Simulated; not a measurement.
**LaCrO3: parallel and opposed starts**

Does LaCrO3 prefer parallel or opposed moments?

Main program and level: unnamed code; PBEsol with U = 3.5 eV on Cr d; plane-wave spin-polarised DFT, collinear, default PAW files, self-consistent single point.

## Step 1: The structure

The structure is orthorhombic, space group Pnma (No. 62). Conventional cell: a = 5.476 Å, b = 7.758 Å, c = 5.513 Å, α = 90.00°, β = 90.00°, γ = 90.00°. La has 12 O at 2.45 to 3.13 Å nearest. Nearest to Cr lie 6 O at 1.95 to 2.00 Å. Nearest to O lie 2 Cr at 1.97 Å and 4 La at 2.45 to 3.07 Å. Nearest to O lie 2 Cr at 1.95 to 2.00 Å and 4 La at 2.46 to 3.13 Å. Farther neighbours and most contacts between anions are not listed.

## Step 2: Run 1 (ferro ++++)

The first start has every moment pointing the same way.

Contents of input.yaml:

```yaml
crystal:
  lattice:
    - [5.4759, 0.0, 0.0]
    - [0.0, 7.7585, 0.0]
    - [0.0, 0.0, 5.5133]
  atoms:
    - { symbol: La, position: [0.982, 0.25, 0.5029] }
    - { symbol: La, position: [0.018, 0.75, 0.4971] }
    - { symbol: La, position: [0.518, 0.75, 0.0029] }
    - { symbol: La, position: [0.482, 0.25, 0.9971] }
    - { symbol: Cr, position: [0.0, 0.0, 0.0], spin: 3.0 }
    - { symbol: Cr, position: [0.0, 0.5, 0.0], spin: 3.0 }
    - { symbol: Cr, position: [0.5, 0.0, 0.5], spin: 3.0 }
    - { symbol: Cr, position: [0.5, 0.5, 0.5], spin: 3.0 }
    - { symbol: O, position: [0.5007, 0.25, 0.4406] }
    - { symbol: O, position: [0.4993, 0.75, 0.5594] }
    - { symbol: O, position: [0.9993, 0.75, 0.9406] }
    - { symbol: O, position: [0.0007, 0.25, 0.0594] }
    - { symbol: O, position: [0.7312, 0.0376, 0.7751] }
    - { symbol: O, position: [0.2688, 0.5376, 0.2249] }
    - { symbol: O, position: [0.7688, 0.9624, 0.2751] }
    - { symbol: O, position: [0.2312, 0.4624, 0.7249] }
    - { symbol: O, position: [0.2688, 0.9624, 0.2249] }
    - { symbol: O, position: [0.7312, 0.4624, 0.7751] }
    - { symbol: O, position: [0.2312, 0.0376, 0.7249] }
    - { symbol: O, position: [0.7688, 0.5376, 0.2751] }
magnetization:
  spin_polarized: true
kpoints:
  mp_grid: { grid: [4, 4, 4] }
hamiltonian:
  xc: pbesol
  hubbard:
    sites: [{ species: Cr, l: d, u_eff: 3.5 }]
    projectors: ortho-atomic
scf:
  occupations: { method: fermi_dirac, width: 0.1 }
checkpoint:
  write: ground.run
  compress: false
  write_wavefunctions: false
  write_every: 100000
```

Launch:

```console
dft run input.yaml --threads 32 --pin off --max-ram 92160MiB --backend cuda --events-out ev --progress --plain --runs-dir out --max-vram 78GiB
```

Then come: run 2 (antiferro +−+−); run 3 (antiferro ++−−); start 4: antiferro q=(1/2,0,0) +−+−+−−+; start 5: antiferro +−−+; order 6, typed as antiferro ++−−; start 7: antiferro q=(1/2,0,0) +−+−+−−+; run 8 (antiferro +−+−); order 9, typed as ferro ++++; energies of the orders; check by the couplings. Settings of the main run: cutoff 420 eV, 4×4×4 k-mesh, Fermi-Dirac occupations, smearing width 0.1 eV, start orbitals atoms, PAW set soft 2.

In doubt: warnings of the run leave room for a lower electronic state (in some of the runs), so energies may not be the lowest and differences between runs may mislead.

What does the calculation give for the largest site moment in that state?

Opposed moments of equal size cancel, so the cell has no net moment. Symmetry leaves 4 kinds of site among the 20 atoms, and equivalent atoms carry values of equal size. Of the runs that finished, the antiferromagnetic state from the start «antiferro +−−+» lies lowest, with moments up to 2.35 μB, 24 meV a magnetic atom below the next, another antiferromagnetic state.

* lowest state found: antiferromagnetic (started as antiferro +−−+)
* largest site moment in that state: 2.35 μB
* net moment a cell in that state: 0 μB
* next state: antiferromagnetic, 24.2 meV a magnetic atom higher

The moments on Cr change by no more than 1 % between the orders, so they keep their size. The couplings rank the orders as the self-consistent runs do; the largest miss is 4.28 meV, on an order at 73.1 meV.

Measured cost of this study's runs, whether or not they are used above (PBEsol+U, spin-polarised, LaCrO3, cutoff 420 eV), all on 1 × NVIDIA GB200 (shared by up to 2 runs) with 32 threads of Arm Neoverse V2, shared host:

| run | atoms | k-mesh | runs | wall time |
| --- | --- | --- | --- | --- |
| SCF | 20 | 4×4×4 | 7 | 2.2 to 4.6 s each |
| SCF | 40 | 2×4×4 | 2 | 4.3 to 4.7 s each |
| SCF, exchange couplings and bands, from a saved state | 20 | 4×4×4 | 1 | 39 s |

Each time is that of one step. Some steps read the files of earlier runs, which need not all be listed here.

[Logs and program files are shortened in this print: banners, set-up blocks, solver, clock and traceback lines can be left out without a mark of their own.]

[Logs are printed without paths, hosts, clocks, repeated set-up lines and the standing remarks that a program may print on its own settings, such as how far it seeks lower states.]

[Hosts, paths, dates, database ids (printed as entryN), source tags and the programs' standing remarks are cut or masked in the printed files.]

[Where a cell is said to come from a database of computed structures, the database is the Materials Project.]
